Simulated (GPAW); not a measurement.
# Second-order optical response of GaP

How strongly does GaP double the frequency of light?

Method: DFT, RPBE, plane-wave PAW (GPAW data sets), scalar-relativistic, independent-particle second-harmonic generation, in GPAW 26.7.0.

## Step 1: The starting structure

It takes space group F-43m (No. 216, cubic). The conventional cell has a = 5.451 Å, b = 5.451 Å, c = 5.451 Å, α = 90.00°, β = 90.00°, γ = 90.00°. Nearest to Ga lie 4 P at 2.36 Å. P has 4 Ga at 2.36 Å nearest. Farther neighbours are not listed.

## Step 2: Ground state

The self-consistent density comes first; it also tells whether there is a gap, which decides the occupations and the need for a Drude term.

This step: DFT, RPBE, plane-wave PAW (GPAW data sets), scalar-relativistic, ground state (GPAW 26.7.0).

Input file gs.py:

```python
from ase import Atoms
from ase.dft.bandgap import bandgap
from gpaw import GPAW, PW, FermiDirac

atoms = Atoms(['Ga', 'P'],
              cell=[[0.00000000, 2.72525000, 2.72525000],
                    [2.72525000, 0.00000000, 2.72525000],
                    [2.72525000, 2.72525000, 0.00000000]],
              scaled_positions=[[0.00000000, 0.00000000, 0.00000000],
                                [0.75000000, 0.75000000, 0.75000000]],
              pbc=[True, True, True])
atoms.calc = GPAW(mode=PW(500), xc='RPBE', kpts={'size': (7, 7, 7), 'gamma': True},
                  occupations=FermiDirac(0.05), maxiter=150, txt='gs.txt')
print('energy (eV)', atoms.get_potential_energy())
print('Fermi level (eV)', atoms.calc.get_fermi_level())
print('valence electrons', atoms.calc.get_number_of_electrons())
print('gap (eV)', bandgap(atoms.calc, output=None)[0])
print('direct gap (eV)', bandgap(atoms.calc, direct=True, output=None)[0])
atoms.calc.write('gs.gpw')
```

Run with:

```console
$ OMP_NUM_THREADS=1 python gs.py
```

Numbers of over 12 decimals in the logs are rounded to 6 here.

The log of the run:

```text
__  _  _
 | _ |_)|_||  |
 |__||  | ||/\| - 26.7.0

Versions:
  Python: 3.12.14
  ASE:    3.29.0
  Numpy:  2.5.5
  Scipy:  1.18.1
  Libxc:  7.0.0

Input parameters:
  mode=PW(ecut=500.0),
  kpts=MonkhorstPack(size=(7, 7, 7), gamma=True),
  maxiter=150,
  occupations=Occupations(name='fermi-dirac', width=0.05, fixmagmom=False),
  xc=XC(name='RPBE')

Diagonalizing LCAO Hamiltonian
Converting LCAO to pw mode

[...]
|          6 |         9.018 |     0.000 |
|          7 |         9.018 |     0.000 |

Gap: 1.708 eV
Transition (v -> c):
  (s=0, k=0, n=3, [0.00, 0.00, 0.00]) -> (s=0, k=16, n=4, [0.43, 0.43, 0.00])
Direct/indirect transitions are different
Direct gap: 2.019 eV
Transition at: (s=0, k=0, n=3, [0.00, 0.00, 0.00])

--- standard output ---
energy (eV) -8.340785
Fermi level (eV) 5.885636
valence electrons 8.0
gap (eV) 1.708007
direct gap (eV) 2.019378
[key lines of the parts left out:]
Converged in 8 steps
Free energy:      -8.340785
dipole moment: (-10.782113, -10.782113, -10.782113)  # |e|*Ang
```

It took 3.1 s on 1 thread of Arm Neoverse V2, shared host; peak memory 0.13 GiB.

This step gave:

* energy: -8.341 eV
* Fermi energy: 5.886 eV
* gap on the k-mesh: 1.708 eV
* direct gap on the mesh: 2.019 eV
* electrons: 8

There is a gap, 1.71 eV on this mesh (points off the mesh can give less).

## Step 3: Momentum matrix elements

First the matrix elements, on the mesh without point-group folding.

This step: DFT, RPBE, plane-wave PAW (GPAW data sets), scalar-relativistic, bands at fixed density, momentum matrix elements (GPAW 26.7.0).

Input file nlo.py:

```python
from ase.dft.bandgap import bandgap
from gpaw import GPAW, FermiDirac
from gpaw.nlopt.matrixel import make_nlodata

calc = GPAW('gs.gpw').fixed_density(kpts={'size': (16, 16, 16), 'gamma': True}, nbands=20, convergence={'bands': 14},
                                    occupations=FermiDirac(0.001), symmetry={'point_group': False, 'time_reversal': True}, txt='nlo.txt')
print('gap (eV)', bandgap(calc, output=None)[0])
print('direct gap (eV)', bandgap(calc, direct=True, output=None)[0])
calc.write('nlo.gpw', mode='all')
make_nlodata('nlo.gpw', ni=0, nf=14).write('mml.npz')
```

Run with:

```console
$ OMP_NUM_THREADS=1 python nlo.py
```

The log of the run:

```text
Diagonalizing LCAO Hamiltonian
Converting LCAO to pw mode
convergence criteria:
- Maximum integral of absolute [eigenst]ate change: 4e-08 eV^2 / valence electron
maximum number of iterations: 150

SCF iterations
|iter     |      energy | eigst |  dens |
|iter:   1||             | +2.46 |       |
|iter:   2||             | +1.02 |       |
|iter:   3||             | -1.39 |       |
|iter:   4||             | -3.21 |       |
|iter:   5||             | -5.08 |       |
|iter:   6||             | -6.67 |       |
|iter:   7||             | -7.64c|       |
SCF steps: 7
  __  _  _
[...]
Timing:                                       incl.     excl.
--------------------------------------------------------------------
Compute the momentum matrix elements:         8.571     0.023   0.3% |
 Contribution from PAW corrections:           2.579     2.579  30.1% |-----------|
 Contribution from pseudo wave functions:     5.969     5.969  69.6% |---------------------------|
Get energies and fermi levels:                0.002     0.002   0.0% |
Other:                                        0.000     0.000   0.0% |
--------------------------------------------------------------------
Total:                                                  8.573 100.0%
```

Elapsed: 5.6 min, on 1 thread; peak memory 1.5 GiB.

## Step 4: Second-harmonic generation

χ(2) couples two photons to one and vanishes in a crystal with a centre of inversion.

This step: DFT, RPBE, plane-wave PAW (GPAW data sets), scalar-relativistic, independent-particle second-harmonic generation (GPAW 26.7.0).

Input file shg.py:

```python
import numpy as np
from gpaw.mpi import world
from gpaw.nlopt.basic import NLOData
from gpaw.nlopt.shg import get_shg

nlodata = NLOData.load('mml.npz', comm=world)
w = np.linspace(0.05, 6, 121)
for pol in ['xyz']:
    x = get_shg(nlodata, freqs=w, eta=0.1, pol=pol, eshift=0, gauge='lg', out_name=f'shg_{pol}.npy')
    np.savetxt(f'shg_{pol}.txt', np.c_[w, x[1].real * 1e12, x[1].imag * 1e12], fmt='%.5g', header='eV, Re and Im chi(2) in pm/V')
```

Run with:

```console
$ OMP_NUM_THREADS=1 python shg.py
```

The log of the run:

```text

--- standard output ---
Calculating SHG spectrum (in 1 cores).
Calculation in the lg gauge for element xyz.
At least 110.47 MB of memory is required.
45.781137s |----------------------------------------| Time: 22.618s
Timing:                                   incl.     excl.
----------------------------------------------------------------
Compute generalized derivative:           0.373     0.373   1.6% ||
Gather data from cores:                   0.000     0.000   0.0% |
Load and distribute the data:             0.002     0.002   0.0% |
Position matrix elements calculation:     0.114     0.114   0.5% |
Sum over bands:                          22.113    22.113  97.8% |--------------------------------------|
Other:                                    0.019     0.019   0.1% |
----------------------------------------------------------------
Total:                                             22.621 100.0%
```

The job ended after 23 s (1 thread; peak memory 0.11 GiB).

Read-outs, printed or worked out from the files:

| Quantity | Value |
| --- | --- |
| largest chi(2) component at low energy | 113.2 pm/V |
| largest chi(2) at a resonance | 571.7 pm/V |

|χ(2)(−2ω;ω,ω)|, xyz against pump photon energy:

| pump photon energy (eV) | \|χ(2)(−2ω;ω,ω)\|, xyz (pm/V) |
| --- | --- |
| 0.25 | 117 |
| 0.50 | 130 |
| 0.75 | 159 |
| 1.00 | 219 |
| 1.25 | 318 |
| 1.50 | 479 |
| 1.75 | 549 |
| 2.00 | 472 |
| 2.25 | 452 |
| 2.50 | 507 |
| 2.75 | 470 |
| 3.00 | 205 |
| 3.25 | 155 |
| 3.50 | 80.8 |
| 3.75 | 60.7 |
| 4.00 | 95.4 |
| 4.25 | 167 |
| 4.50 | 254 |
| 4.75 | 116 |
| 5.00 | 104 |
| 5.25 | 12.2 |
| 5.50 | 26.2 |
| 5.75 | 32.8 |
| 6.00 | 19.9 |

## Step 5: Scissors in SHG of 1 eV

The gap is opened by hand; the transitions move up and the static response falls.

Input file shg.py:

```python
import numpy as np
from gpaw.mpi import world
from gpaw.nlopt.basic import NLOData
from gpaw.nlopt.shg import get_shg

nlodata = NLOData.load('mml.npz', comm=world)
w = np.linspace(0.05, 6, 121)
for pol in ['xyz']:
    x = get_shg(nlodata, freqs=w, eta=0.1, pol=pol, eshift=1, gauge='lg', out_name=f'shg_{pol}.npy')
    np.savetxt(f'shg_{pol}.txt', np.c_[w, x[1].real * 1e12, x[1].imag * 1e12], fmt='%.5g', header='eV, Re and Im chi(2) in pm/V')
```

Run with:

```console
$ OMP_NUM_THREADS=1 python shg.py
```

The log of the run:

```text

--- standard output ---
Calculating SHG spectrum (in 1 cores).
Calculation in the lg gauge for element xyz.
At least 110.47 MB of memory is required.
45.519396s |----------------------------------------| Time: 22.580s
Timing:                                   incl.     excl.
----------------------------------------------------------------
Compute generalized derivative:           0.374     0.374   1.7% ||
Gather data from cores:                   0.000     0.000   0.0% |
Load and distribute the data:             0.002     0.002   0.0% |
Position matrix elements calculation:     0.111     0.111   0.5% |
Sum over bands:                          22.079    22.079  97.8% |--------------------------------------|
Other:                                    0.018     0.018   0.1% |
----------------------------------------------------------------
Total:                                             22.583 100.0%
```

The job ended after 23 s (1 thread; peak memory 0.11 GiB).

Read-outs, printed or worked out from the files:

- largest chi(2) component at low energy: 64.07 pm/V
- largest chi(2) at a resonance: 434.5 pm/V

The |χ(2)(−2ω;ω,ω)|, xyz by pump photon energy:

pump photon energy (eV), |χ(2)(−2ω;ω,ω)|, xyz (pm/V) and a bar from the least value:
```
      0.2         65 #
      0.4         67 #
      0.6         72 ##
      0.8         79 ##
      1.0         90 ###
      1.2        108 #####
      1.4        140 #######
      1.6        188 ###########
      1.8        263 #################
      2.0        362 #########################
      2.2        397 ###########################
      2.4        429 ##############################
      2.6        322 #####################
      2.8        385 ###########################
      3.0        385 ###########################
      3.2        327 ######################
      3.4        315 #####################
      3.6        230 ##############
      3.8        141 #######
      4.0        106 ####
      4.2         71 ##
      4.4        104 ####
      4.6         83 ###
      4.8         95 ####
      5.0        168 #########
      5.2        135 #######
      5.4        117 #####
      5.6         94 ###
      5.8         51 
      6.0         56
```

The low-energy χ(2) xyz goes from 113 to 64.1 pm/V, at about the same cost with the bands' step included (this step alone took 23 s, against 23 s).

## Step 6: Summary of results

```yaml
largest_chi_2_component_at_low_energy_second_harmonic_generation_xyz: 113 pm/V
largest_chi_2_component_at_low_energy_scissors_in_shg_of_1_ev_xyz: 64.1 pm/V
```

**Reading.** χ(2) at low energy, read on the largest component that both runs hold, moves in “scissors in SHG of 1 eV” (-43 %). The largest component at low energy is 113 pm/V; the highest resonance of the components run reaches 572 pm/V on the program's fine grid, a height that hangs on mesh and broadening. Heights and fine structure depend on the k-mesh and the broadening typed. These are independent-particle sums without local fields or excitons; the scissors shift is typed, and χ(2) falls as the gap grows. Besides steps told in other documents, this task had 1 run with a known fault of program or setting; those not told in a step above aren't shown.

[Machine, clock and banner lines and Python warnings are left out of the logs.]

[Logs are printed without paths, hosts, clocks, repeated set-up lines and the standing remarks that a program may print on its own settings, such as how far it seeks lower states.]

[Hosts, paths, dates, database ids (printed as entryN), source tags and the programs' standing remarks are cut or masked in the printed files.]
